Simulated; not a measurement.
**Collinear magnetic orders of CeSi2Ir2**

Aim: find out whether CeSi2Ir2 carries moments, and which collinear order costs least.

Main program and level: unnamed code; PBE with U = 6 eV on Ce f; plane-wave spin-polarised DFT, collinear, default PAW files, self-consistent single point.

In doubt: a part-filled 4f shell, where there is one, can sit in one of many states, so energies may not be the lowest and differences between runs may mislead.

### 1. The starting structure

The structure is tetragonal, space group I4/mmm (No. 139). The conventional cell has a = 4.088 Å, b = 4.088 Å, c = 10.170 Å, α = 90.00°, β = 90.00°, γ = 90.00°. Nearest to Ce lie 10 Si at 3.15 to 3.82 Å and 8 Ir at 3.26 Å. Nearest to Si lie 4 Ir at 2.41 Å and 5 Si at 2.53 to 3.86 Å and 5 Ce at 3.15 to 3.82 Å. Ir has 4 Si at 2.41 Å and 4 Ir at 2.89 Å and 4 Ce at 3.26 Å nearest. Farther neighbours are not listed.

### 2. Order 1, typed as ferro +

The density is converged from the given moments; the state reached depends on that start.

All moments start parallel, the simplest order.

Contents of input.yaml:

```yaml
crystal:
  lattice:
    - [-2.0441, 2.0441, 5.0848]
    - [2.0441, -2.0441, 5.0848]
    - [2.0441, 2.0441, -5.0848]
  atoms:
    - { symbol: Ce, position: [0.0, 0.0, 0.0], spin: 1.0 }
    - { symbol: Si, position: [0.3758, 0.3758, 0.0] }
    - { symbol: Si, position: [0.6242, 0.6242, 0.0] }
    - { symbol: Ir, position: [0.75, 0.25, 0.5] }
    - { symbol: Ir, position: [0.25, 0.75, 0.5] }
magnetization:
  spin_polarized: true
kpoints:
  mp_grid: { grid: [16, 16, 16] }
hamiltonian:
  xc: pbe
  hubbard: { sites: [{ species: Ce, l: f, u_eff: 6.0 }] }
scf:
  occupations: { method: fermi_dirac, width: 0.05 }
  lower_state_search: "off"
checkpoint:
  write: ground.run
  compress: false
  write_wavefunctions: false
  write_every: 100000
```

Started as:

```bash
dft run input.yaml --threads 4 --pin off --max-ram 8192MiB --backend cpu --events-out ev --progress --plain --runs-dir out
```

Numbers of over 12 decimals in the logs are rounded to 6 here.

The program printed:

```text
basis.fft_grid_basis auto: the FFT boxes are laid along the combinations [[1, 0, 1], [0, 1, 1], [0, 0, 1]] of the cell's own vectors, 4.088, 4.088 and 5.849 Å long. The dense box has 30×30×40 points. Along the cell's own vectors, as sized, it would have 40×40×40, 1.78 times as many. Of the 16 symmetry operations that the crystal satisfies within crystal.symmetry.tolerance (time reversal apart; of a slab, those that k [...]
Ce: projections on atomic orbitals take those of the free atom [Kr 4d10] 4f1 5s2 5p6 5d1 6s2, of charge +0.00 (hamiltonian.pseudopotentials.projection_atoms); the dataset's partial waves leave at most 1.4e-5 of an orbital's norm unspanned inside its sphere
Si: projections on atomic orbitals take those of the free atom [Ne] 3s2 3p2, of charge +0.00 (hamiltonian.pseudopotentials.projection_atoms); the dataset's partial waves leave at most 6.1e-8 of an orbital's norm unspanned inside its sphere
Ir: projections on atomic orbitals take those of the free atom [Kr 4d10 4f14] 5s2 5p6 5d7 6s2, of charge +0.00 (hamiltonian.pseudopotentials.projection_atoms); the dataset's partial waves leave at most 8.4e-5 of an orbital's norm unspanned inside its sphere
band count auto-derived: 37, from the close of a first SCF at 33 (N_el = 54.0; filled up to band 27; 33 by the electrons, moments and atoms)
Engine: dft, aarch64-unknown-linux-gnu
Pseudopotentials: kind: paw
Pseudopotential: Ce, paw, valence charge 12, recommended cutoff 420 eV (normal), Ce.paw
Pseudopotential: Si, paw, valence charge 4, recommended cutoff 420 eV (normal), Si.paw
Pseudopotential: Ir, paw, valence charge 17, recommended cutoff 420 eV (normal), Ir.paw
Functional definition: PBE
  parameter kappa = 0.804
  parameter beta = 0.066725
  exchange = pbe_x(kappa = kappa, mu = beta*pi^2/3)
  correlation = pbe_c(beta = beta)
Crystal: 5 atoms, lattice volume = 84.984 Å³
Basis set: ecut = 420 eV, 1677 PW (Γ), FFT grids on a1+a3, a2+a3, a3
Bands: 33, of which v1, the nominal top of the filled ones, is band 27 counted from 1 (26 counted from 0)
Symmetry: 16 space group operations
Space group: I4/mmm (ITA 139), of the structure as read, at distance tolerance 4.4e-5 Å
Magnetic group: BNS 139.531 (UNI 1191), of the structure as read, at distance tolerance 4.4e-5 Å
k-points: 349 of 4096
Non-local potential: Ce, projectors of the file, l = 0: 3, l = 1: 2, l = 2: 2, l = 3: 3
Non-local potential: Si, projectors of the file, l = 0: 2, l = 1: 2, l = 2: 2
Non-local potential: Ir, projectors of the file, l = 0: 3, l = 1: 2, l = 2: 2, l = 3: 1
PAW form: soft (Blöchl's): semilocal exchange-correlation on the pseudo side does not see the compensation charge
PAW one-centre angular grid: Ce, 590 points (default); XC on 64 Gauss nodes
PAW one-centre angular grid: Si, 110 points (default); XC on 64 Gauss nodes
PAW one-centre angular grid: Ir, 590 points (default); XC on 64 Gauss nodes
Initial density: superposition of atomic densities (chi_scale 0.1, normalization cell, long waves kept (reshape's long-wave potential 0.00 eV rms))
Starting moments: Σ|m| = 1 μB on 1 of 5 sites
Initial wavefunctions: pseudopotential atomic-orbital guess
Functional: x = pbe(κ = 0.804, μ = 0.219515), c = pbe(β = 0.066725)
SCF iter   1: F=—  HF=-31726.266129 eV  |F-HF|=—  |Δ(HF+E_count)|=         —  Δρ=8.18e-2 (↑8.18e-2 ↓7.58e-2)  dr2=1.39e1  dr2_m=1.93e-1  M=0.118 μB ∫|m|=0.164 μB  β_m=0.30  ethr=3.10e-3  ⟨swp⟩=8.1  Hψ=109597  notcnv=0
preconditioner: auto → Kerker (q_TF=auto, 2.530 Å⁻¹)  [metal: Δε(μ)=0.001 eV  Ē_g=9.337 eV  σ=0.050 eV  W_gap=0.00  n_scr=32 (ndim 8)  ℏωp=24.2 eV  f_vac=0.001  D(μ)=1.63/eV (n_scr^D=10)]
spin=Collinear: Kerker preconditioning applied to the charge; magnetization (m = ρ↑ − ρ↓) channel mixes plain (no charge-response kernel on spin).
SCF iter   2: F=—  HF=-31723.137178 eV  |F-HF|=—  |Δ(HF+E_count)|=    3.13e0  Δρ=5.92e-2 (↑5.92e-2 ↓5.53e-2)  dr2=7.35e0  dr2_m=9.72e-2  M=0.100 μB ∫|m|=0.142 μB  β_m=0.30  ethr=3.10e-3  ⟨swp⟩=7.2  Hψ=63012  notcnv=0  defer=304
SCF iter   3: F=—  HF=-31730.424542 eV  |F-HF|=—  |Δ(HF+E_count)|=    7.29e0  Δρ=5.84e-1 (↑5.84e-1 ↓9.78e-2)  dr2=4.88e2  dr2_m=5.00e1  M=5.909 μB ∫|m|=6.012 μB  β_m=1.00  ethr=3.10e-3  ⟨swp⟩=10.8  Hψ=168079  notcnv=5  defer=268
SCF iter   4: F=—  HF=-31724.965304 eV  |F-HF|=—  |Δ(HF+E_count)|=    5.46e0  Δρ=4.97e-1 (↑4.97e-1 ↓7.13e-2)  dr2=3.13e2  dr2_m=4.38e1  M=6.532 μB ∫|m|=6.829 μB  β_m=1.00  ethr=3.10e-3  ⟨swp⟩=6.1  Hψ=74109  notcnv=0  defer=177
SCF iter   5: F=—  HF=-31718.239738 eV  |F-HF|=—  |Δ(HF+E_count)|=    6.73e0  Δρ=3.35e-1 (↑3.35e-1 ↓7.62e-2)  dr2=1.72e2  dr2_m=1.63e1  M=5.386 μB ∫|m|=5.866 μB  β_m=1.00  ethr=3.10e-3  ⟨swp⟩=6.0  Hψ=67469  notcnv=0  defer=997
SCF iter   6: F=—  HF=-31712.465675 eV  |F-HF|=—  |Δ(HF+E_count)|=    5.77e0  Δρ=1.33e-1 (↑1.33e-1 ↓4.98e-2)  dr2=8.51e0  dr2_m=5.95e0  M=0.515 μB ∫|m|=0.710 μB  β_m=0.30  ethr=3.10e-3  ⟨swp⟩=7.8  Hψ=77236  notcnv=1  defer=1027
SCF iter   7: F=—  HF=-31715.836662 eV  |F-HF|=—  |Δ(HF+E_count)|=    3.37e0  Δρ=1.21e-1 (↑1.21e-1 ↓3.85e-2)  dr2=1.48e1  dr2_m=3.36e0  M=2.561 μB ∫|m|=2.714 μB  β_m=1.00  ethr=3.10e-3  ⟨swp⟩=7.5  Hψ=66981  notcnv=0  defer=714
SCF iter   8: F=—  HF=-31718.064898 eV  |F-HF|=—  |Δ(HF+E_count)|=    2.23e0  Δρ=5.80e-2 (↑5.80e-2 ↓2.81e-2)  dr2=1.23e0  dr2_m=1.36e0  M=0.948 μB ∫|m|=1.057 μB  β_m=0.30  ethr=3.10e-3  ⟨swp⟩=7.4  Hψ=65378  notcnv=0  defer=713
SCF iter   9: F=—  HF=-31719.362240 eV  |F-HF|=—  |Δ(HF+E_count)|=    1.30e0  Δρ=1.65e-2 (↑1.55e-2 ↓1.65e-2)  dr2=1.39e-1  dr2_m=1.57e-1  M=1.157 μB ∫|m|=1.243 μB  β_m=0.30  ethr=2.28e-3  ⟨swp⟩=7.5  Hψ=64288  notcnv=0  defer=549
SCF iter  10: F=—  HF=-31720.592621 eV  |F-HF|=—  |Δ(HF+E_count)|=    1.23e0  Δρ=1.17e-2 (↑1.17e-2 ↓9.27e-3)  dr2=2.62e-2  dr2_m=8.22e-2  M=1.119 μB ∫|m|=1.177 μB  β_m=0.30  ethr=2.58e-4  ⟨swp⟩=8.9  Hψ=72881  notcnv=0  defer=562
[...]
spin-set hold released at iteration 11 (site moments contracting): the magnetisation degrees of freedom join the quasi-Newton model from the next iteration; the mixer history was flushed
[...]
SCF iter  13: F=—  HF=-31721.884820 eV  |F-HF|=—  |Δ(HF+E_count)|=   3.15e-1  Δρ=9.06e-4 (↑9.06e-4 ↓9.06e-4)  dr2=2.83e-3  dr2_m=3.30e-4  M=1.058 μB ∫|m|=1.081 μB  β_m=0.62  ethr=4.84e-5  ⟨swp⟩=8.0  Hψ=58814  notcnv=0  defer=565
SCF iter  14: F=—  HF=-31721.885608 eV  |F-HF|=—  |Δ(HF+E_count)|=   7.89e-4  Δρ=4.33e-4 (↑4.33e-4 ↓3.83e-4)  dr2=3.88e-4  dr2_m=7.49e-5  M=1.050 μB ∫|m|=1.071 μB  β_m=0.81  ethr=5.25e-6  ⟨swp⟩=3.9  Hψ=47451  notcnv=0  defer=417
SCF iter  15: F=—  HF=-31721.885678 eV  |F-HF|=—  |Δ(HF+E_count)|=   6.92e-5  Δρ=1.37e-4 (↑1.37e-4 ↓1.01e-4)  dr2=5.23e-5  dr2_m=3.21e-6  M=1.042 μB ∫|m|=1.062 μB  β_m=0.79  ethr=7.19e-7  ⟨swp⟩=3.4  Hψ=44634  notcnv=0  defer=396
SCF iter  16: F=—  HF=-31721.885679 eV  |F-HF|=—  |Δ(HF+E_count)|=   1.70e-6  Δρ=4.08e-5 (↑4.01e-5 ↓4.08e-5)  dr2=2.78e-6  dr2_m=2.95e-7  M=1.040 μB ∫|m|=1.059 μB  β_m=0.90  ethr=9.69e-8  ⟨swp⟩=2.6  Hψ=41044  notcnv=0  defer=353
SCF iter  17: F=-31721.885680 eV  HF=-31721.885680 eV  |F-HF|=3.91e-8  |Δ(HF+E_count)|=   9.92e-7  Δρ=7.73e-6 (↑5.61e-6 ↓7.73e-6)  dr2=6.65e-8  dr2_m=1.68e-8  M=1.039 μB ∫|m|=1.059 μB  ethr=1.85e-10  ⟨swp⟩=11.0  Hψ=158273  notcnv=0
SCF 1, on 33 bands, converged in 17 iterations: F = -31721.885680 eV; the run's SCF on all bands comes behind
  greatest PAW one-centre occupation: 1.000 electrons in one spin orbital (limit 2), on the Ir atom at site 4 (counted from 0), in its partial waves of l = 0
The result of the SCF on 33 bands, without forces or a stress, told ahead of the SCF on all bands, whose result is the run's:
SCF converged after 17 iterations
Magnetization: 1.0388 μB (27.5194 up, 26.4806 down)
Absolute magnetization: 1.0567 μB (∫|ρ↑−ρ↓|, with the PAW one-centre terms)
Spin contamination: 0.0374 ħ² per cell (⟨S²⟩ above its minimum at these occupations)
Per-site moments (μB) at R_I (Å): [(0.992766, 1.301306), (-0.000969482, 0.994719), (-0.000969482, 0.994719), (5.79147732541121e-5, 0.994719), (5.791477325410967e-5, 0.994719)]
Free energy (F): -31721.885680 eV
Harris-Foulkes:  -31721.885680 eV  (|F-HF|=3.91e-8)
Internal energy: -31721.868518 eV  (E = F + TS)
E sigma→0 (E₀):  -31721.877099 eV
Entropy (-TS):   -0.017162 eV (-3.432 meV/atom)
Fermi energy:    17.048334 eV
--- Per-component energies (eV) ---
  E_band       = -335.234382
  E_kinetic    = 1707.984382
  E_local      = -4216.767264  (includes V_loc(G=0)·N_el)
  E_nonlocal   = 155.920660
  E_hartree    = 1701.285567
  E_xc         = -874.751910
  E_vxc        = -948.434107  (∫ρ·V_xc dr)
  E_hubbard    = 0.275935  (on-site DFT+U / exact-exchange correction)
  E_vhub       = -2.683952  (the Hubbard potential's part of the band-sum identity)
  E_paw        = -24951.975202  (= ΣΔE_a)
  E_vpaw       = -433.819053  (= ΣTr[D̂ρ^β])
  E_aug_tail   = 0.000160  (compensation charges beyond the density's cutoff)
  E_ewald      = -5243.840846
  E_smearing   = -0.017162  (= −TS)
  E_closure    = -0.000000  (closes the sum)
  Σ components = -31721.885680   (vs F -31721.885680, Δ=0.00e0)
--- Band table (eV; the first three rows and the last of 698) ---
  k-point 0 ↑: bands = [... 23 lower, 15.0878, 15.8426, 15.8426, 15.8533, 16.2015, 17.7329, 19.0428, 19.0428, ... 2 higher]
  k-point 1 ↑: bands = [... 23 lower, 15.1789, 15.7164, 15.7906, 15.8437, 16.1786, 17.8027, 18.4470, 19.1526, ... 2 higher]
  k-point 2 ↑: bands = [... 23 lower, 15.3164, 15.4102, 15.5727, 15.9198, 16.1834, 17.7023, 17.9544, 19.4334, ... 2 higher]
  k-point 348 ↓: bands = [... 23 lower, 16.7829, 16.8698, 16.8698, 17.7324, 18.6866, 19.4448, 20.3314, 20.5666, ... 2 higher]
Bands: 37, of which v1, the nominal top of the filled ones, is band 27 counted from 1 (26 counted from 0)
Initial density: handed on by an earlier stage of this run
Starting moments: Σ|m| = 1 μB on 1 of 5 sites; this step starts from the density that it was given
iter 1 solved again at ethr=1.50e-7 eV; its pass at ethr=3.10e-3 eV (dr2=8.12e-5 eV) is discarded
SCF iter   1: F=—  HF=-31721.885680 eV  |F-HF|=—  |Δ(HF+E_count)|=         —  Δρ=7.64e-6 (↑5.61e-6 ↓7.64e-6)  dr2=6.45e-8  dr2_m=1.67e-8  M=1.039 μB ∫|m|=1.059 μB  β_m=0.30  ethr=1.50e-7  ⟨swp⟩=4.3  Hψ=185413  notcnv=0
preconditioner: auto → Kerker (q_TF=auto, 2.530 Å⁻¹)  [metal: Δε(μ)=0.001 eV  Ē_g=9.423 eV  σ=0.050 eV  W_gap=0.01  n_scr=32 (ndim 8)  ℏωp=24.2 eV  f_vac=0.002  D(μ)=2.13/eV (n_scr^D=10)]
spin=Collinear: Kerker preconditioning applied to the charge; magnetization (m = ρ↑ − ρ↓) channel mixes plain (no charge-response kernel on spin).
iter 2 did not close the SCF: its close was put off for a magnetic moment that had not settled (scf_convergence_deferred on its scf_iter line)
SCF iter   2: F=-31721.885680 eV  HF=-31721.885680 eV  |F-HF|=2.87e-8  |Δ(HF+E_count)|=   1.12e-7  Δρ=5.99e-6 (↑4.54e-6 ↓5.99e-6)  dr2=3.79e-8  dr2_m=1.11e-8  M=1.039 μB ∫|m|=1.059 μB  β_m=0.65  ethr=1.19e-10  ⟨swp⟩=8.0  Hψ=96674  notcnv=0
SCF iter   3: F=-31721.885680 eV  HF=-31721.885680 eV  |F-HF|=1.37e-9  |Δ(HF+E_count)|=   4.82e-8  Δρ=1.30e-6 (↑1.21e-6 ↓1.30e-6)  dr2=2.62e-9  dr2_m=7.47e-10  M=1.039 μB ∫|m|=1.059 μB  ethr=7.02e-11  ⟨swp⟩=1.5  Hψ=68610  notcnv=0
SCF 2 converged in 3 iterations: F = -31721.885680 eV  dr2 = 2.62e-9
SCF converged after 20 iterations (17 of them on 33 bands)
Magnetization: 1.0386 μB (27.5193 up, 26.4807 down)
Absolute magnetization: 1.0566 μB (∫|ρ↑−ρ↓|, with the PAW one-centre terms)
Spin contamination: 0.0375 ħ² per cell (⟨S²⟩ above its minimum at these occupations)
Per-site moments (μB) at R_I (Å): [(0.992722, 1.301306), (-0.000973091, 0.994719), (-0.000973091, 0.994719), (2.974067607461421e-5, 0.994719), (2.9740676074628592e-5, 0.994719)]
Free energy (F): -31721.885680 eV
Harris-Foulkes:  -31721.885680 eV  (|F-HF|=1.37e-9)
Internal energy: -31721.868517 eV  (E = F + TS)
E sigma→0 (E₀):  -31721.877099 eV
Entropy (-TS):   -0.017163 eV (-3.433 meV/atom)
Fermi energy:    17.048339 eV
--- Per-component energies (eV) ---
  E_band       = -335.233806
  E_kinetic    = 1707.983236
  E_local      = -4216.759524  (includes V_loc(G=0)·N_el)
  E_nonlocal   = 155.919741
  E_hartree    = 1701.279023
  E_xc         = -874.751968
  E_vxc        = -948.434168  (∫ρ·V_xc dr)
  E_hubbard    = 0.275937  (on-site DFT+U / exact-exchange correction)
  E_vhub       = -2.683669  (the Hubbard potential's part of the band-sum identity)
  E_paw        = -24951.974277  (= ΣΔE_a)
  E_vpaw       = -433.818164  (= ΣTr[D̂ρ^β])
  E_aug_tail   = 0.000160  (compensation charges beyond the density's cutoff)
  E_ewald      = -5243.840846
  E_smearing   = -0.017163  (= −TS)
  E_closure    = 0.000000  (closes the sum)
  Σ components = -31721.885680   (vs F -31721.885680, Δ=0.00e0)
--- Band table (eV; the first three rows and the last of 698) ---
  k-point 0 ↑: bands = [... 23 lower, 15.0879, 15.8426, 15.8426, 15.8533, 16.2016, 17.7330, 19.0429, 19.0429, ... 6 higher]
  k-point 1 ↑: bands = [... 23 lower, 15.1791, 15.7164, 15.7906, 15.8437, 16.1786, 17.8028, 18.4472, 19.1527, ... 6 higher]
  k-point 2 ↑: bands = [... 23 lower, 15.3165, 15.4103, 15.5728, 15.9198, 16.1834, 17.7024, 17.9545, 19.4335, ... 6 higher]
  k-point 348 ↓: bands = [... 23 lower, 16.7828, 16.8698, 16.8698, 17.7324, 18.6866, 19.4446, 20.3314, 20.5665, ... 6 higher]
Occupation matrices written to <dir>
```

Wall time 2.3 min (4 threads of Arm Neoverse V1, shared host); peak memory 2 GiB; 8.8 min of CPU time.

In the SCF lines HF is the Harris–Foulkes energy and dr2 the Hartree energy of the density residual, in eV; the loop may stop once dr2 is under the threshold and the program's other checks hold. Hψ counts applications of the Hamiltonian.

Site moment by atom:

| atom | site moment (μB) |
| --- | --- |
| Ce1 | 0.993 |
| Si2 | -0.001 |
| Si3 | -0.001 |
| Ir4 | 0.000 |
| Ir5 | 0.000 |

The run ends ferromagnetic, with moments up to 0.993 μB.

[end of part 1 of 2]

[Logs and program files are shortened in this print: banners, set-up blocks, solver, clock and traceback lines can be left out without a mark of their own.]

[Logs are printed without paths, hosts, clocks, repeated set-up lines and the standing remarks that a program may print on its own settings, such as how far it seeks lower states.]

[Hosts, paths, dates, database ids (printed as entryN), source tags and the programs' standing remarks are cut or masked in the printed files.]

[Where a cell is said to come from a database of computed structures, the database is the Materials Project.]
